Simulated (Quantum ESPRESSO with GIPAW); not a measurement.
# Solid-state NMR of RbH2PO4 by GIPAW, part 2 of 2

Wanted: NMR shieldings for each site of RbH2PO4.

Quantum ESPRESSO with GIPAW; PBEsol.

So far. Step 2 (Self-consistent run): It converged in 35 cycles to an estimated accuracy of 9e-11 Ry, on 6 irreducible k-points.

### Step 3. GIPAW: job nmr

Level of this step: DFT, PBEsol, plane-wave PAW (pslibrary 1.0.0 recipes), scalar-relativistic, GIPAW shieldings (Quantum ESPRESSO with GIPAW).

The job finds the current that a weak uniform field induces (applied as a long wave, q_gipaw) and the field that this current makes at each nucleus. On atoms with p or d valence electrons much of the paramagnetic part arises close to the nucleus, where the PAW partial waves rebuild the true states. pawproj makes the reconstruction use the PAW data sets' own projectors.

The input, nmr.in:

```
&inputgipaw
  job = 'nmr'
  prefix = 'x'
  tmp_dir = './tmp/'
  restart_mode = 'from_scratch'
  verbosity = 'low'
  q_gipaw = 0.01
  spline_ps = .true.
  conv_threshold = 1.0d-11
  use_nmr_macroscopic_shape = .false.
  pawproj(1) = .true.
  pawproj(2) = .true.
  pawproj(3) = .true.
  pawproj(4) = .true.
/
```

Command:

```sh
mpirun -np 4 gipaw.x -in nmr.in > nmr.out
```

What it wrote:

```text
[banner, memory and clock lines left out]
[a note of our patched build left out]

     Parallelizing q-star over 1 images

     IMPORTANT: XC functional enforced from input :
     Exchange-correlation= PBESOL
                           (   1   4  10   8   0   0   0)
     Any further DFT definition will be discarded
     Please, verify this is what you really want

     Check: negative core charge=   -0.000004
[...]
projs nearly linearly dependent: l=0  n1,n2= 1, 2  s=  0.99580793
[...]
projs nearly linearly dependent: l=0  n1,n2= 1, 2  s=  0.99970544
[...]
alpha_pv=     47.5511 eV

     spline_ps is .false., expect some extrapolation errors

     q-space interpolation up to    66.00 Rydberg

     GIPAW job: nmr
     NMR macroscopic correction: no
[...]
Computing the magnetic susceptibility     isolve=0    ethr=  0.1000E-10
     Starting from scratch
     k-point #    1 of     6      pool #  1    cpu time:       2.1
[...]
End of magnetic susceptibility calculation

     f-sum rule (1st term):
           -78.9155         -0.0000         -0.0000
            -0.0000        -78.9155         -0.0000
            -0.0000          0.0000        -78.8629

     f-sum rule (2nd term):
            -1.5113          0.0000         -0.0000
             0.0000         -1.5113         -0.0000
            -0.0000         -0.0000         -1.5639

     f-sum rule (should be   -80.4230):
           -80.4268         -0.0000         -0.0000
            -0.0000        -80.4268         -0.0000
            -0.0000          0.0000        -80.4269

[... susceptibilities left out ...]
     Contributions to the NMR chemical shifts: -------------------------------

     Macroscopic shape contribution in ppm:                    0.00
             0.0000          0.0000          0.0000
             0.0000          0.0000          0.0000
             0.0000          0.0000          0.0000

     Core contribution in ppm:

     Atom  1  Rb  pos: (  0.581117  0.000000  0.284871)  core sigma:        3326.77
     Atom  2  Rb  pos: (  0.000000  0.000000  0.569742)  core sigma:        3326.77
     Atom  3  P   pos: ( -0.000000  0.581117  0.284871)  core sigma:         907.87
     Atom  4  P   pos: (  0.000000  0.000000  0.000000)  core sigma:         907.87
     Atom  5  O   pos: (  0.688090  0.162314 -0.148849)  core sigma:         270.50
     Atom  6  O   pos: (  0.688090  0.418803  0.433720)  core sigma:         270.50
     Atom  7  O   pos: ( -0.106973  0.418803  0.420893)  core sigma:         270.50
     Atom  8  O   pos: (  0.474144 -0.418803  0.433720)  core sigma:         270.50
     Atom  9  O   pos: (  0.162314  0.474144  0.148849)  core sigma:         270.50
     Atom 10  O   pos: (  0.162314  0.106973  0.136022)  core sigma:         270.50
     Atom 11  O   pos: (  0.418803  0.106973  0.718590)  core sigma:         270.50
     Atom 12  O   pos: (  0.999920 -0.106973  0.136022)  core sigma:         270.50
     Atom 13  H   pos: ( -0.290559  0.425011  0.427306)  core sigma:           0.00
     Atom 14  H   pos: (  0.871676  0.156106 -0.142435)  core sigma:           0.00
     Atom 15  H   pos: (  0.156106  0.290559  0.142435)  core sigma:           0.00
     Atom 16  H   pos: (  0.425011  0.290559  0.712177)  core sigma:           0.00

     Bare contribution in ppm:

     Atom  1  Rb  pos: (  0.581117  0.000000  0.284871)  bare sigma:         111.64
[...]
Atom  2  Rb  pos: (  0.000000  0.000000  0.569742)  bare sigma:         111.64
[...]
Atom  3  P   pos: ( -0.000000  0.581117  0.284871)  bare sigma:         -42.67
[...]
Atom  4  P   pos: (  0.000000  0.000000  0.000000)  bare sigma:         -42.67
[...]
Atom  5  O   pos: (  0.688090  0.162314 -0.148849)  bare sigma:          40.10
[...]
Atom  6  O   pos: (  0.688090  0.418803  0.433720)  bare sigma:          40.10
[...]
Atom  7  O   pos: ( -0.106973  0.418803  0.420893)  bare sigma:          40.10
[...]
Atom  8  O   pos: (  0.474144 -0.418803  0.433720)  bare sigma:          40.10
[...]
Atom  9  O   pos: (  0.162314  0.474144  0.148849)  bare sigma:          40.10
[...]
Atom 10  O   pos: (  0.162314  0.106973  0.136022)  bare sigma:          40.10
[...]
Atom 11  O   pos: (  0.418803  0.106973  0.718590)  bare sigma:          40.10
[...]
Atom 12  O   pos: (  0.999920 -0.106973  0.136022)  bare sigma:          40.10
[...]
Atom 13  H   pos: ( -0.290559  0.425011  0.427306)  bare sigma:           3.69
[...]
Atom 14  H   pos: (  0.871676  0.156106 -0.142435)  bare sigma:           3.69
[...]
Atom 15  H   pos: (  0.156106  0.290559  0.142435)  bare sigma:           3.69
[...]
Atom 16  H   pos: (  0.425011  0.290559  0.712177)  bare sigma:           3.69
[...]
Diamagnetic contribution in ppm:

     Atom  1  Rb  pos: (  0.581117  0.000000  0.284871)  dia sigma:         -15.98
[...]
Atom  1  Rb  pos: (  0.581117  0.000000  0.284871)  para_oo sigma:          -1.02
[...]
Atom  2  Rb  pos: (  0.000000  0.000000  0.569742)  para_oo sigma:          -1.02
[...]
Atom  3  P   pos: ( -0.000000  0.581117  0.284871)  para_oo sigma:          -3.92
[...]
Atom  4  P   pos: (  0.000000  0.000000  0.000000)  para_oo sigma:          -3.92
[...]
Atom  5  O   pos: (  0.688090  0.162314 -0.148849)  para_oo sigma:          -2.98
[...]
Atom  6  O   pos: (  0.688090  0.418803  0.433720)  para_oo sigma:          -2.98
[...]
Atom  7  O   pos: ( -0.106973  0.418803  0.420893)  para_oo sigma:          -2.98
[...]
Atom  8  O   pos: (  0.474144 -0.418803  0.433720)  para_oo sigma:          -2.98
[...]
Atom  9  O   pos: (  0.162314  0.474144  0.148849)  para_oo sigma:          -2.98
[...]
Atom 10  O   pos: (  0.162314  0.106973  0.136022)  para_oo sigma:          -2.98
[...]
Atom 11  O   pos: (  0.418803  0.106973  0.718590)  para_oo sigma:          -2.98
[...]
Atom 12  O   pos: (  0.999920 -0.106973  0.136022)  para_oo sigma:          -2.98
[...]
Atom 13  H   pos: ( -0.290559  0.425011  0.427306)  para_oo sigma:           0.00
[...]
Atom 14  H   pos: (  0.871676  0.156106 -0.142435)  para_oo sigma:           0.00
[...]
Atom 15  H   pos: (  0.156106  0.290559  0.142435)  para_oo sigma:           0.00
[...]
Atom 16  H   pos: (  0.425011  0.290559  0.712177)  para_oo sigma:           0.00
[...]
Paramagnetic US L_R Q_R contribution in ppm:

     Atom  1  Rb  pos: (  0.581117  0.000000  0.284871)  para_lq sigma:         726.64
[...]
Atom  2  Rb  pos: (  0.000000  0.000000  0.569742)  para_lq sigma:         726.64
[...]
Atom  3  P   pos: ( -0.000000  0.581117  0.284871)  para_lq sigma:          23.38
[...]
Atom  4  P   pos: (  0.000000  0.000000  0.000000)  para_lq sigma:          23.38
[...]
Atom  5  O   pos: (  0.688090  0.162314 -0.148849)  para_lq sigma:        -206.00
[...]
Atom  6  O   pos: (  0.688090  0.418803  0.433720)  para_lq sigma:        -206.00
[...]
Atom  7  O   pos: ( -0.106973  0.418803  0.420893)  para_lq sigma:        -206.00
[...]
Atom  8  O   pos: (  0.474144 -0.418803  0.433720)  para_lq sigma:        -206.00
[...]
Atom  9  O   pos: (  0.162314  0.474144  0.148849)  para_lq sigma:        -206.00
[...]
Atom 10  O   pos: (  0.162314  0.106973  0.136022)  para_lq sigma:        -206.00
[...]
Atom 11  O   pos: (  0.418803  0.106973  0.718590)  para_lq sigma:        -206.00
[...]
Atom 12  O   pos: (  0.999920 -0.106973  0.136022)  para_lq sigma:        -206.00
[...]
Atom 13  H   pos: ( -0.290559  0.425011  0.427306)  para_lq sigma:           0.00
[...]
Atom 14  H   pos: (  0.871676  0.156106 -0.142435)  para_lq sigma:           0.00
[...]
Atom 15  H   pos: (  0.156106  0.290559  0.142435)  para_lq sigma:           0.00
[...]
Atom 16  H   pos: (  0.425011  0.290559  0.712177)  para_lq sigma:           0.00
[...]
Total NMR chemical shifts in ppm: ---------------------------------------
     (adopting the Simpson convention for anisotropy and asymmetry)-----------

     Atom  1  Rb  pos: (  0.581117  0.000000  0.284871)  Total sigma:        3165.20
          3162.3035         -6.2131         -0.0000
             6.2131       3162.3035         -0.0000
            -0.0000         -0.0000       3170.9831

     Rb      1    anisotropy:      8.68    eta:    0.0000
[...]
Atom  2  Rb  pos: (  0.000000  0.000000  0.569742)  Total sigma:        3165.20
[... its tensor is left out ...]
     Atom  3  P   pos: ( -0.000000  0.581117  0.284871)  Total sigma:         265.46
           252.9356         16.8709         -0.0000
           -16.8709        252.9356         -0.0000
            -0.0000         -0.0000        290.4988

     P       3    anisotropy:     37.56    eta:    0.0000
[...]
Atom  4  P   pos: (  0.000000  0.000000  0.000000)  Total sigma:         265.46
[... its tensor is left out ...]
     Atom  5  O   pos: (  0.688090  0.162314 -0.148849)  Total sigma:         143.23
           153.3672         21.3796         19.2436
            20.8521        144.4093         27.6632
            18.8049         21.3196        131.9261

     O       5    anisotropy:     65.98    eta:    0.3874
[...]
Atom  6  O   pos: (  0.688090  0.418803  0.433720)  Total sigma:         143.23
[... its tensor is left out ...]
     Atom  7  O   pos: ( -0.106973  0.418803  0.420893)  Total sigma:         143.23
[... its tensor is left out ...]
     Atom  8  O   pos: (  0.474144 -0.418803  0.433720)  Total sigma:         143.23
[... its tensor is left out ...]
     Atom  9  O   pos: (  0.162314  0.474144  0.148849)  Total sigma:         143.23
[... its tensor is left out ...]
     Atom 10  O   pos: (  0.162314  0.106973  0.136022)  Total sigma:         143.23
[... its tensor is left out ...]
     Atom 11  O   pos: (  0.418803  0.106973  0.718590)  Total sigma:         143.23
[... its tensor is left out ...]
     Atom 12  O   pos: (  0.999920 -0.106973  0.136022)  Total sigma:         143.23
[... its tensor is left out ...]
     Atom 13  H   pos: ( -0.290559  0.425011  0.427306)  Total sigma:           4.41
            33.4175          0.0000         -4.1838
             0.0000        -10.0628          0.0000
            -3.7053         -0.0000        -10.1341

     H      13    anisotropy:     44.05    eta:    0.0145
[...]
Atom 14  H   pos: (  0.871676  0.156106 -0.142435)  Total sigma:           4.41
[... its tensor is left out ...]
     Atom 15  H   pos: (  0.156106  0.290559  0.142435)  Total sigma:           4.41
[... its tensor is left out ...]
     Atom 16  H   pos: (  0.425011  0.290559  0.712177)  Total sigma:           4.41
[... its tensor is left out ...]
```

The job ended after 8.7 min (4 MPI ranks of Arm Neoverse V1, shared host; peak memory 0.68 GiB; 35 min of CPU time).

The f-sum rule is met to 0.0039 of 80.4 (0.005 %). Converged shieldings require that this miss be small, but a small miss does not prove them.

From the symmetric part of each tensor, with principal values σ11 ≤ σ22 ≤ σ33: σ_iso is their mean, the span is σ33 − σ11 and the skew 3(σ_iso − σ22)/span. (gipaw.x prints an anisotropy in another convention.)

```csv
site,atom no.,atoms in cell,σ_iso (ppm),span (ppm),skew
Rb,1,2,3165,9,1.00
P,3,2,265.5,37.6,1.00
O,5,8,143.2,74.5,0.54
H,13,4,4.41,44.26,0.98
```

The macroscopic shape term is switched off. For a spherical sample the valence susceptibility of this run would add about 8 ppm to every site, a rough estimate, since the susceptibility converges slowly and lacks part of the PAW terms. Differences within the crystal don't depend on it, but shieldings of different compounds can't be compared to better than a few ppm without it.

An axis of order three or more runs through Rb and P, so two principal values coincide and the skew is ±1. In this run the largest span is that of O (site symmetry 1), with principal values 112.7, 129.8 and 187.2 ppm.

How the isotropic values are made up (ppm). The core part is that of the free atom's core; bare is the current of the smooth valence states; the last two are what the PAW spheres add to the diamagnetic and the paramagnetic current:

```csv
site,core,bare,"reconstruction, dia","reconstruction, para"
Rb,3326.8,111.6,-16.0,-257.2
P,907.9,-42.7,-2.0,-597.7
O,270.5,40.1,17.8,-185.2
H,0.0,3.7,0.7,0.0
```

17O and 87Rb also have a quadrupolar coupling here. It is not given: on PAW files the efg job of this gipaw.x leaves out the augmentation charge of neighbouring atoms and can miss by tens of per cent.

### Step 4. NMR parameters by site

A shielding is counted from the bare nucleus and a shift from a reference compound, with the opposite sign. A fitted line does better than one reference, as its slope takes up part of the functional's error. For ¹H and ⁷Li, with little paramagnetic shielding, slope and scatter come mostly from geometry, vibration and the shape term.

Shifts follow from reference lines fitted to measured solids with this functional and these files. 31P: δ = (270.1 − σ) / 1.143, zero at H3PO4 85%, fitted to 5 measured values, from AlPO4, BPO4, CsH2PO4, Li3PO4 and NH4H2PO4, with a scatter of 0.84 ppm r.m.s., on σ without the shape term; 1H: δ = (29.71 − σ) / 1.204, zero at TMS, fitted to 11 measured values, from Ca(BH4)2, Ca(OH)2, CsH2PO4, LiBH4, LiH, MgH2, NaH, NaOH and NH4H2PO4, with a scatter of 0.61 ppm r.m.s., with σ taken with the shape term of a sphere (7.9 ppm here). Kinds of site that fitted badly were split off after the misses were seen, so the scatter is that of the points kept.

Covalently bonded atoms count as neighbours within 1.18 times the sum of their radii. Otherwise a cation's neighbours lie within 1.2 times its shortest bond (1.3 for large cations, each anion's radius taken off where they differ), and an anion's are the cations that count it.

```csv
site,atom no.,atoms in cell,surroundings,bonds (Å),δ_iso (ppm)
Rb,1,2,RbO8,3.00 to 3.12,-
P,3,2,"PO4, Q0",1.558,4.1
O,5,8,in a symmetric O-H-O bridge; 4 neighbours,1.21 to 3.12,-
H,13,4,"centred between two O, which may be the mean of two off-centre places",1.207,14.49
```

Simulated spectrum: 31P MAS at 10 kHz, 20 T (345.0 MHz), lines broadened by 1.2 ppm; rigid lattice, with dipolar and J couplings left out. Its lines over 1.5 % of the strongest:

```csv
δ (ppm),area
33.0,0.04
4.1,1.00
-24.9,0.03
```

Spinning sidebands lie 29.0 ppm apart.

Simulated spectrum: 1H MAS at 30 kHz, 18.8 T (800.5 MHz), lines broadened by 0.5 ppm; rigid lattice, with dipolar and J couplings left out. Lines over 1.5 % of the strongest (ppm: area): 51.97: 0.03, 14.49: 1.00, -22.98: 0.03. Spinning sidebands lie 37.5 ppm apart.

### Step 5. Outcome

```json
{
  "31P shift": "4.1 ppm",
  "1H shift": "14.49 ppm",
  "17O shielding without shape term": "143.2 ppm",
  "87Rb shielding without shape term": "3165 ppm"
}
```

**Reading.** 31P has one site (PO4, Q0), with isotropic shift 4.1 ppm. 1H has one site (centred between two O, which may be the mean of two off-centre places), with isotropic shift 14.49 ppm. No sound run at another cutoff or mesh is at hand, so convergence rests on the f-sum rule and on experience with these files. The scalar-relativistic files are used with non-relativistic response operators, which weighs most on the heavy atoms' own shieldings. Hydrogen's values are less sure: spans of ¹H carry errors of some ppm on PAW files, the bulk susceptibility matters on its narrow scale, and it is treated as a fixed classical nucleus at 0 K. This build of gipaw.x prints that it is not audited and that its numbers are no references by themselves. It also reports spline_ps as false although the input sets it; why was not traced.

[Banner, clock, file and message-heading lines were taken out of the pw.x and gipaw.x logs.]

[Logs are printed without paths, hosts, clocks, repeated set-up lines and the standing remarks that a program may print on its own settings, such as how far it seeks lower states.]

[Hosts, paths, dates, database ids (printed as entryN), source tags and the programs' standing remarks are cut or masked in the printed files.]

[Where no reference line passes its bar on scatter, no shift is given, so a measured shift of this compound may stand uncompared.]

[This study's Quantum ESPRESSO runs used a patched development version (8.0dev).]
